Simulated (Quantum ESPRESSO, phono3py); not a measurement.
# MgO (Fm-3m): thermal conductivity from displaced supercells, part 9 of 11

Aim: the lattice thermal conductivity of MgO, from forces on displaced supercells.

Experimental results on record:
- thermal conductivity 60 W/m/K near room temperature (given in “Combining the AFLOW GIBBS and Elastic Libraries to efficiently and robustly screen thermo-mechanical properties of solids”, 2017, arXiv:1611.05714)
- thermal conductivity 60 W/m/K near room temperature (given in “Predicting the lattice thermal conductivity of solids by solving the Boltzmann transport equation: AFLOW - AAPL an automated, accurate and efficient framework”, 2017, arXiv:1611.05481)

Quantum ESPRESSO 7.5 and phono3py 4.10.0; DFT LDA, scalar-relativistic, plane waves, GBRV ultrasoft pseudopotentials (the session's first sound run).

So far, κ at 300 K (W/m/K): step 11 (relaxation-time solution, third order supercell 3×3×3, pair …) 61.1; step 17 (q-mesh of the transport sums 23×23×23) 61.4; step 18 (q-mesh of the transport sums 29×29×29) 61.2; step 20 (boundary mean free path 1 micrometre) 53.9; step 21 (boundary mean free path 10 micrometre) 59.7.

The database entry behind the starting cell differs from later determinations by our own check (about 0.1 % long), so it need not match the best structure at ambient conditions.

## (22) Direct solution of the linearised equation, third order supercell 3×3×3, pair cutoff 3.754 Å

Level of this step: DFT LDA, scalar-relativistic, plane waves, GBRV ultrasoft pseudopotentials; phono3py on Quantum ESPRESSO's forces (phono3py).

Solving the linearised equation directly keeps the heat that normal processes pass on between modes; it is dearer, so the mesh may be smaller.

Input file phono3py.yaml:

```yaml
phono3py:
  version: "4.10.0"
  frequency_unit_conversion_factor: 15.633302
  symmetry_tolerance: 1.00000e-05

physical_unit:
  atomic_mass: "AMU"
  length: "angstrom"
  force: "eV/angstrom"

space_group:
  type: "Fm-3m"
  number: 225
  Hall_symbol: "-F 4 2 3"

primitive_matrix:
- [  1.000000000000000,  0.000000000000000,  0.000000000000000 ]
- [  0.000000000000000,  1.000000000000000,  0.000000000000000 ]
- [  0.000000000000000,  0.000000000000000,  1.000000000000000 ]

supercell_matrix:
- [   3,   0,   0 ]
- [   0,   3,   0 ]
- [   0,   0,   3 ]

# [primitive_cell block left out]
unit_cell:
  lattice:
  - [     0.000000000000000,     2.081000000000000,     2.081000000000000 ] # a
  - [     2.081000000000000,     0.000000000000000,     2.081000000000000 ] # b
  - [     2.081000000000000,     2.081000000000000,     0.000000000000000 ] # c
  points:
  - symbol: Mg # 1
    coordinates: [  0.000000000000000,  0.000000000000000,  0.000000000000000 ]
    mass: 24.305000
    reduced_to: 1
  - symbol: O # 2
    coordinates: [  0.500000000000000,  0.500000000000000,  0.500000000000000 ]
    mass: 15.999400
    reduced_to: 2

# [supercell block left out]
phonon_supercell_matrix:
- [   3,   0,   0 ]
- [   0,   3,   0 ]
- [   0,   0,   3 ]

# [phonon_primitive_cell block left out]
# [phonon_supercell block left out]
nac:
  born_effective_charge:
  - # 1 (Mg)
    - [  1.971350000000000,  0.000000000000000,  0.000000000000000 ]
    - [  0.000000000000000,  1.971350000000000,  0.000000000000000 ]
    - [  0.000000000000000,  0.000000000000000,  1.971350000000000 ]
  - # 2 (O)
    - [ -1.971350000000000,  0.000000000000000,  0.000000000000000 ]
    - [  0.000000000000000, -1.971350000000000,  0.000000000000000 ]
    - [  0.000000000000000,  0.000000000000000, -1.971350000000000 ]
  dielectric_constant:
    - [  3.187400000000000,  0.000000000000000,  0.000000000000000 ]
    - [  0.000000000000000,  3.187400000000000,  0.000000000000000 ]
    - [  0.000000000000000,  0.000000000000000,  3.187400000000000 ]
  unit_conversion_factor: 14.399652
```

Started as:

```sh
$ phono3py phono3py.yaml --mesh 19 19 19 --lbte --isotope --ts 100 300 600
```

The program printed:

```text
[banner, memory and clock lines left out]
Rust backend (phonors) using rayon (8 threads).
Running in phono3py.load mode.
Spglib version 2.8.0
----------------------------- General settings -----------------------------
Run mode: conductivity-LBTE
HDF5 data compression filter: gzip
Crystal structure was read from "phono3py.yaml".
Supercell (dim): [3 3 3]
Phonon supercell (dim-fc2): [3 3 3]
Primitive matrix:
  [1. 0. 0.]
  [0. 1. 0.]
  [0. 0. 1.]
Spacegroup: Fm-3m (225)
Use -v option to watch primitive cell, unit cell, and supercell structures.
NAC parameters were read from "phono3py.yaml".
fc3 was read from "fc3.hdf5".
fc2 was read from "fc2.hdf5".
----------------------------- Force constants ------------------------------
Max drift of fc3: 0.00000000 (zzz) 0.00000000 (zzz) 0.00000000 (zzz)
Max drift of fc2: 0.00000000 (xx) -0.00000000 (xx)
--------------------------- Calculation settings ---------------------------
Non-analytical term correction (NAC): True
NAC unit conversion factor:  14.39965
BZ integration: Tetrahedron-method
Temperatures: 100.0  300.0  600.0
Cutoff frequency: 0.01
Mesh sampling: [ 19 19 19 ]
Generating grid system ... [ 19 19 19 ]
fc3-r2q-transformation over three atoms: True
--------------------------- Phonon calculations ----------------------------
  PRB 50, 13035(R) (1994), PRB 55, 10355 (1997)
  G-cutoff distance: 1.58, Number of G-points: 307, Lambda: 0.29
Running harmonic phonon calculations...
------------------- Lattice thermal conductivity (LBTE) -------------------
Running heat capacity calculations...
Running velocity calculations...
Running isotope scattering calculations with tetrahedron method...
======================= Grid point 0 (1/220) =======================
q-point: ( 0.00  0.00  0.00)
Boundary mean free path (millimeter): 1000.000
Mass variance parameters: 7.40e-04 3.36e-05
Number of triplets: 220
Frequency     group velocity (x, y, z)     |gv|
  -0.000   (   0.000    0.000    0.000)    0.000
  -0.000   (   0.000    0.000    0.000)    0.000
   0.000   (   0.000    0.000    0.000)    0.000
  12.276   (   0.000    0.000    0.000)    0.000
  12.276   (   0.000    0.000    0.000)    0.000
  12.276   (   0.000    0.000    0.000)    0.000
======================= Grid point 1 (2/220) =======================
q-point: ( 0.05  0.00  0.00)
Boundary mean free path (millimeter): 1000.000
Mass variance parameters: 7.40e-04 3.36e-05
Number of triplets: 670
Frequency     group velocity (x, y, z)     |gv|
   1.205   ( -31.686   31.686   31.686)   54.882
   1.205   ( -31.686   31.686   31.686)   54.882
   2.177   ( -57.124   57.124   57.124)   98.941
  12.257   (   1.001   -1.001   -1.001)    1.735
  12.257   (   1.001   -1.001   -1.001)    1.735
  21.416   (   2.608   -2.608   -2.608)    4.516
[217 grid points left out]
======================= Grid point 1647 (220/220) =======================
q-point: (-0.26  0.47  0.21)
Boundary mean free path (millimeter): 1000.000
Mass variance parameters: 7.40e-04 3.36e-05
Number of triplets: 1810
Frequency     group velocity (x, y, z)     |gv|
  10.340   (  24.133    8.403    0.000)   25.555
  11.390   ( -27.887   19.443    0.000)   33.995
  11.448   (   1.595  -21.312   -0.000)   21.371
  13.283   (   8.591   -1.062   -0.000)    8.657
  15.201   (  -5.793   19.896    0.000)   20.722
  15.404   (   3.567  -21.084   -0.000)   21.384
=================== End of collection of collisions ===================
- Collision matrix shape (1, 3, 220, 6, 3, 220, 6, 3)
- Averaging collision matrix elements by phonon degeneracy [0.149s]
- Making collision matrix symmetric (Rust) [0.023s]
Diagonalize by scipy.linalg.lapack.dsyev sum=7.0e+01 d=0.0e+00 [127.921s]
Pinv by ignoring 1026/3960 dims under abs(eig)<1.0e-08 (np.dot) [0.017s]
----------- Thermal conductivity (W/m-k) with tetrahedron method -----------
#  T(K)        xx         yy         zz         yz         xz         xy
  100.0     291.149    291.149    291.149      0.000     -0.000     -0.000
  (RTA)     267.896    267.896    267.896      0.000     -0.000     -0.000
Diagonalize by scipy.linalg.lapack.dsyev sum=1.4e+02 d=-2.8e-14 [125.460s]
Pinv by ignoring 1026/3960 dims under abs(eig)<1.0e-08 (np.dot) [0.019s]
#  T(K)        xx         yy         zz         yz         xz         xy
  300.0      68.884     68.884     68.884      0.000     -0.000     -0.000
  (RTA)      62.026     62.026     62.026      0.000     -0.000     -0.000
Diagonalize by scipy.linalg.lapack.dsyev sum=2.6e+02 d=0.0e+00 [127.488s]
Pinv by ignoring 1026/3960 dims under abs(eig)<1.0e-08 (np.dot) [0.021s]
#  T(K)        xx         yy         zz         yz         xz         xy
  600.0      36.947     36.947     36.947      0.000     -0.000     -0.000
  (RTA)      33.015     33.015     33.015      0.000     -0.000     -0.000
Thermal conductivity related properties were written into
"kappa-m191919.hdf5".
Eigenvalues of collision matrix were written into "coleigs-m191919.hdf5"
Summary of calculation was written in "phono3py.yaml".
```

Elapsed: 7.2 min, on 8 threads of Arm Neoverse N1, shared host; 12 min of CPU time.

Numbers from this step:

- κ at 300 K: 68.88 W/m/K
- κ xx, yy, zz at 300 K: 68.88, 68.88, 68.88 W/m/K

W/m/K. Kappa, by row:

```
T (K)     xx     yy     zz  yz  xz  xy  RTA mean
  100  291.1  291.1  291.1   0   0   0     267.9
  300  68.88  68.88  68.88   0   0   0     62.03
  600  36.95  36.95  36.95   0   0   0     33.01
```

On this mesh the direct solution gives 68.9 W/(m K) at 300 K; the base run used another mesh, so the two can't be set side by side.

For the κ at 300 K, step 11 gave 61.1 W/m/K; this run, with q-mesh of the transport sums 19×19×19 and solver LBTE, gives 68.9 W/m/K (+13 %).

## (23) Adding coherences, third order supercell 3×3×3, pair cutoff 3.754 Å

Close branches can carry heat by tunnelling between them, which the particle picture leaves out.

phono3py.yaml is that of step 22.

Started as:

```sh
$ phono3py phono3py.yaml --mesh 25 25 25 --br --isotope --tt smm19 --ts 100 150 200 300 400 500 600 800
```

The program printed:

```text
[banner, memory and clock lines left out]
Rust backend (phonors) using rayon (8 threads).
Running in phono3py.load mode.
Spglib version 2.8.0
----------------------------- General settings -----------------------------
Run mode: conductivity-RTA
HDF5 data compression filter: gzip
Crystal structure was read from "phono3py.yaml".
Supercell (dim): [3 3 3]
Phonon supercell (dim-fc2): [3 3 3]
Primitive matrix:
  [1. 0. 0.]
  [0. 1. 0.]
  [0. 0. 1.]
Spacegroup: Fm-3m (225)
Use -v option to watch primitive cell, unit cell, and supercell structures.
NAC parameters were read from "phono3py.yaml".
fc3 was read from "fc3.hdf5".
fc2 was read from "fc2.hdf5".
----------------------------- Force constants ------------------------------
Max drift of fc3: 0.00000000 (zzz) 0.00000000 (zzz) 0.00000000 (zzz)
Max drift of fc2: 0.00000000 (xx) -0.00000000 (xx)
--------------------------- Calculation settings ---------------------------
Non-analytical term correction (NAC): True
NAC unit conversion factor:  14.39965
BZ integration: Tetrahedron-method
Temperature:  100.0  150.0  200.0  300.0  400.0 ... 800.0
Cutoff frequency: 0.01
Mesh sampling: [ 25 25 25 ]
Generating grid system ... [ 25 25 25 ]
fc3-r2q-transformation over three atoms: True
Optional transport type: SMM19
--------------------------- Phonon calculations ----------------------------
  PRB 50, 13035(R) (1994), PRB 55, 10355 (1997)
  G-cutoff distance: 1.58, Number of G-points: 307, Lambda: 0.29
Running harmonic phonon calculations...
-------------------- Lattice thermal conductivity (RTA) --------------------
Running heat capacity calculations...
Running velocity calculations...
Running isotope scattering calculations with tetrahedron method...
======================= Grid point 0 (1/455) =======================
q-point: ( 0.00  0.00  0.00)
Boundary mean free path (millimeter): 1000.000
Mass variance parameters: 7.40e-04 3.36e-05
Number of triplets: 455
Frequency     group velocity (x, y, z)     |gv|
  -0.000   (   0.000    0.000    0.000)    0.000
  -0.000   (   0.000    0.000    0.000)    0.000
   0.000   (   0.000    0.000    0.000)    0.000
  12.276   (   0.000    0.000    0.000)    0.000
  12.276   (   0.000    0.000    0.000)    0.000
  12.276   (   0.000    0.000    0.000)    0.000
======================= Grid point 1 (2/455) =======================
q-point: ( 0.04  0.00  0.00)
Boundary mean free path (millimeter): 1000.000
Mass variance parameters: 7.40e-04 3.36e-05
Number of triplets: 1469
Frequency     group velocity (x, y, z)     |gv|
   0.916   ( -31.732   31.732   31.732)   54.961
   0.916   ( -31.732   31.732   31.732)   54.961
   1.656   ( -57.285   57.285   57.285)   99.220
  12.265   (   0.768   -0.768   -0.768)    1.330
  12.265   (   0.768   -0.768   -0.768)    1.330
  21.437   (   1.988   -1.988   -1.988)    3.443
[452 grid points left out]
======================= Grid point 4107 (455/455) =======================
q-point: ( 0.72  0.48  0.24)
Boundary mean free path (millimeter): 1000.000
Mass variance parameters: 7.40e-04 3.36e-05
Number of triplets: 4069
Frequency     group velocity (x, y, z)     |gv|
  10.447   (  -0.000    0.882   17.671)   17.693
  11.200   (   0.000   24.054    1.295)   24.088
  11.527   (   0.000  -18.394  -19.108)   26.522
  13.309   (   0.000   -1.961    5.540)    5.877
  15.181   (   0.000   20.520    2.625)   20.687
  15.413   (  -0.000  -20.790   -3.802)   21.134
=================== End of collection of collisions ===================
----------- Thermal conductivity (W/m-k) with tetrahedron method -----------
#          T(K)        xx         yy         zz         yz         xz         xy
K_intra   100.0     272.826    272.826    272.826      0.000     -0.000     -0.000
K_intra   150.0     130.343    130.343    130.343      0.000     -0.000     -0.000
K_intra   200.0      91.209     91.209     91.209      0.000     -0.000     -0.000
K_intra   300.0      61.086     61.086     61.086      0.000     -0.000     -0.000
K_intra   400.0      46.965     46.965     46.965      0.000     -0.000     -0.000
K_intra   500.0      38.341     38.341     38.341      0.000     -0.000     -0.000
K_intra   600.0      32.444     32.444     32.444      0.000     -0.000     -0.000
K_intra   800.0      24.848     24.848     24.848      0.000     -0.000     -0.000

K_inter   100.0       0.065      0.065      0.065      0.000      0.000     -0.000
K_inter   150.0       0.088      0.088      0.088      0.000      0.000     -0.000
K_inter   200.0       0.133      0.133      0.133      0.000      0.000     -0.000
K_inter   300.0       0.210      0.210      0.210      0.000      0.000     -0.000
K_inter   400.0       0.270      0.270      0.270      0.000     -0.000     -0.000
K_inter   500.0       0.316      0.316      0.316      0.000     -0.000     -0.000
K_inter   600.0       0.354      0.354      0.354      0.000     -0.000     -0.000
K_inter   800.0       0.413      0.413      0.413      0.000     -0.000     -0.000

K_TOT     100.0     272.891    272.891    272.891      0.000     -0.000     -0.000
K_TOT     150.0     130.431    130.431    130.431      0.000     -0.000     -0.000
K_TOT     200.0      91.341     91.341     91.341      0.000     -0.000     -0.000
K_TOT     300.0      61.296     61.296     61.296      0.000     -0.000     -0.000
K_TOT     400.0      47.235     47.235     47.235      0.000     -0.000     -0.000
K_TOT     500.0      38.657     38.657     38.657      0.000     -0.000     -0.000
K_TOT     600.0      32.798     32.798     32.798      0.000     -0.000     -0.000
K_TOT     800.0      25.262     25.262     25.262      0.000     -0.000     -0.000

Thermal conductivity related properties were written into
"kappa-m252525.hdf5".
Summary of calculation was written in "phono3py.yaml".
```

Run time: 3.6 min. Hardware: 8 threads.

This step gave:

```
κ at 300 K            : 61.3 W/m/K
κ xx, yy, zz at 300 K : 61.3, 61.3, 61.3 W/m/K
```

W/m/K. Kappa, by row:

```
T (K)     xx     yy     zz  yz  xz  xy  intra mean  inter mean
  100  272.9  272.9  272.9   0   0   0       272.8     0.06498
  150  130.4  130.4  130.4   0   0   0       130.3     0.08811
  200  91.34  91.34  91.34   0   0   0       91.21      0.1326
  300   61.3   61.3   61.3   0   0   0       61.09      0.2104
  400  47.24  47.24  47.24   0   0   0       46.97      0.2697
  500  38.66  38.66  38.66   0   0   0       38.34       0.316
  600   32.8   32.8   32.8   0   0   0       32.44      0.3538
  800  25.26  25.26  25.26   0   0   0       24.85      0.4133
```

κ at 300 K goes from 61.1 in the base run to 61.3 W/(m K).

## (24) Gaussian smearing, third order supercell 3×3×3, pair cutoff 3.754 Å

A Gaussian replaces the tetrahedron method for energy conservation; its width must match the mesh.

phono3py.yaml is that of step 23.

Started as:

```sh
$ phono3py phono3py.yaml --mesh 25 25 25 --br --isotope --sigma 0.01 --ts 100 300 600
```

The program printed:

```text
[banner, memory and clock lines left out]
Rust backend (phonors) using rayon (8 threads).
Running in phono3py.load mode.
Spglib version 2.8.0
----------------------------- General settings -----------------------------
Run mode: conductivity-RTA
HDF5 data compression filter: gzip
Crystal structure was read from "phono3py.yaml".
Supercell (dim): [3 3 3]
Phonon supercell (dim-fc2): [3 3 3]
Primitive matrix:
  [1. 0. 0.]
  [0. 1. 0.]
  [0. 0. 1.]
Spacegroup: Fm-3m (225)
Use -v option to watch primitive cell, unit cell, and supercell structures.
NAC parameters were read from "phono3py.yaml".
fc3 was read from "fc3.hdf5".
fc2 was read from "fc2.hdf5".
----------------------------- Force constants ------------------------------
Max drift of fc3: 0.00000000 (zzz) 0.00000000 (zzz) 0.00000000 (zzz)
Max drift of fc2: 0.00000000 (xx) -0.00000000 (xx)
--------------------------- Calculation settings ---------------------------
Non-analytical term correction (NAC): True
NAC unit conversion factor:  14.39965
BZ integration: Smearing=0.01
Temperature:  100.0  300.0  600.0
Cutoff frequency: 0.01
Mesh sampling: [ 25 25 25 ]
Generating grid system ... [ 25 25 25 ]
fc3-r2q-transformation over three atoms: True
--------------------------- Phonon calculations ----------------------------
  PRB 50, 13035(R) (1994), PRB 55, 10355 (1997)
  G-cutoff distance: 1.58, Number of G-points: 307, Lambda: 0.29
Running harmonic phonon calculations...
-------------------- Lattice thermal conductivity (RTA) --------------------
Running heat capacity calculations...
Running velocity calculations...
Running isotope scattering calculations sigma=0.01...
======================= Grid point 0 (1/455) =======================
q-point: ( 0.00  0.00  0.00)
Boundary mean free path (millimeter): 1000.000
Mass variance parameters: 7.40e-04 3.36e-05
Number of triplets: 455
Frequency     group velocity (x, y, z)     |gv|
  -0.000   (   0.000    0.000    0.000)    0.000
  -0.000   (   0.000    0.000    0.000)    0.000
   0.000   (   0.000    0.000    0.000)    0.000
  12.276   (   0.000    0.000    0.000)    0.000
  12.276   (   0.000    0.000    0.000)    0.000
  12.276   (   0.000    0.000    0.000)    0.000
======================= Grid point 1 (2/455) =======================
q-point: ( 0.04  0.00  0.00)
Boundary mean free path (millimeter): 1000.000
Mass variance parameters: 7.40e-04 3.36e-05
Number of triplets: 1469
Frequency     group velocity (x, y, z)     |gv|
   0.916   ( -31.732   31.732   31.732)   54.961
   0.916   ( -31.732   31.732   31.732)   54.961
   1.656   ( -57.285   57.285   57.285)   99.220
  12.265   (   0.768   -0.768   -0.768)    1.330
  12.265   (   0.768   -0.768   -0.768)    1.330
  21.437   (   1.988   -1.988   -1.988)    3.443
[452 grid points left out]
======================= Grid point 4107 (455/455) =======================
q-point: ( 0.72  0.48  0.24)
Boundary mean free path (millimeter): 1000.000
Mass variance parameters: 7.40e-04 3.36e-05
Number of triplets: 4069
Frequency     group velocity (x, y, z)     |gv|
  10.447   (  -0.000    0.882   17.671)   17.693
  11.200   (   0.000   24.054    1.295)   24.088
  11.527   (   0.000  -18.394  -19.108)   26.522
  13.309   (   0.000   -1.961    5.540)    5.877
  15.181   (   0.000   20.520    2.625)   20.687
  15.413   (  -0.000  -20.790   -3.802)   21.134
=================== End of collection of collisions ===================
----------- Thermal conductivity (W/m-k) for sigma=0.01 -----------
#  T(K)        xx         yy         zz         yz         xz         xy
  100.0     242.159    242.159    242.159      0.000     -0.000     -0.000
  300.0      60.054     60.054     60.054      0.000     -0.000     -0.000
  600.0      32.481     32.481     32.481      0.000     -0.000     -0.000

Thermal conductivity related properties and sigma 0.01
were written into "kappa-m252525-s0.01.hdf5".
Summary of calculation was written in "phono3py.yaml".
```

The job ended after 3.1 min (8 threads).

This step gave:

- κ at 300 K: 60.05 W/m/K
- κ xx, yy, zz at 300 K: 60.05, 60.05, 60.05 W/m/K

W/m/K. Kappa, by row:

```
T (K)     xx     yy     zz  yz  xz  xy
  100  242.2  242.2  242.2   0   0   0
  300  60.05  60.05  60.05   0   0   0
  600  32.48  32.48  32.48   0   0   0
```

With a width of 0.01 THz κ at 300 K is 60.0 W/(m K), -1.7 % from the tetrahedron value.

## (25) Gaussian smearing, third order supercell 3×3×3, pair cutoff 3.754 Å (run 2)

A Gaussian replaces the tetrahedron method for energy conservation; its width must match the mesh.

phono3py.yaml is that of step 24.

Started as:

```sh
$ phono3py phono3py.yaml --mesh 25 25 25 --br --isotope --sigma 0.1 --ts 100 300 600
```

The program printed:

```text
[banner, memory and clock lines left out]
Rust backend (phonors) using rayon (8 threads).
Running in phono3py.load mode.
Spglib version 2.8.0
----------------------------- General settings -----------------------------
Run mode: conductivity-RTA
HDF5 data compression filter: gzip
Crystal structure was read from "phono3py.yaml".
Supercell (dim): [3 3 3]
Phonon supercell (dim-fc2): [3 3 3]
Primitive matrix:
  [1. 0. 0.]
  [0. 1. 0.]
  [0. 0. 1.]
Spacegroup: Fm-3m (225)
Use -v option to watch primitive cell, unit cell, and supercell structures.
[...]
15.181   (   0.000   20.520    2.625)   20.687
  15.413   (  -0.000  -20.790   -3.802)   21.134
=================== End of collection of collisions ===================
----------- Thermal conductivity (W/m-k) for sigma=0.1 -----------
#  T(K)        xx         yy         zz         yz         xz         xy
  100.0     260.120    260.120    260.120      0.000     -0.000     -0.000
  300.0      60.582     60.582     60.582      0.000     -0.000     -0.000
  600.0      32.255     32.255     32.255      0.000     -0.000     -0.000

Thermal conductivity related properties and sigma 0.1
were written into "kappa-m252525-s0.1.hdf5".
Summary of calculation was written in "phono3py.yaml".
```

Run time: 3.1 min. Hardware: 8 threads; 24 min of CPU time.

This step gave:

```
κ at 300 K            : 60.58 W/m/K
κ xx, yy, zz at 300 K : 60.58, 60.58, 60.58 W/m/K
```

With a width of 0.1 THz κ at 300 K is 60.6 W/(m K), -0.8 % from the tetrahedron value.

(Part 9 of 11 ends here.)

[Logs are printed without paths, hosts, clocks, repeated set-up lines and the standing remarks that a program may print on its own settings, such as how far it seeks lower states.]

[Hosts, paths, dates, database ids (printed as entryN), source tags and the programs' standing remarks are cut or masked in the printed files.]

[A step with changed settings may run another functional than the one named; its input shows which.]

[Of the runs on displaced cells, only some may be shown.]
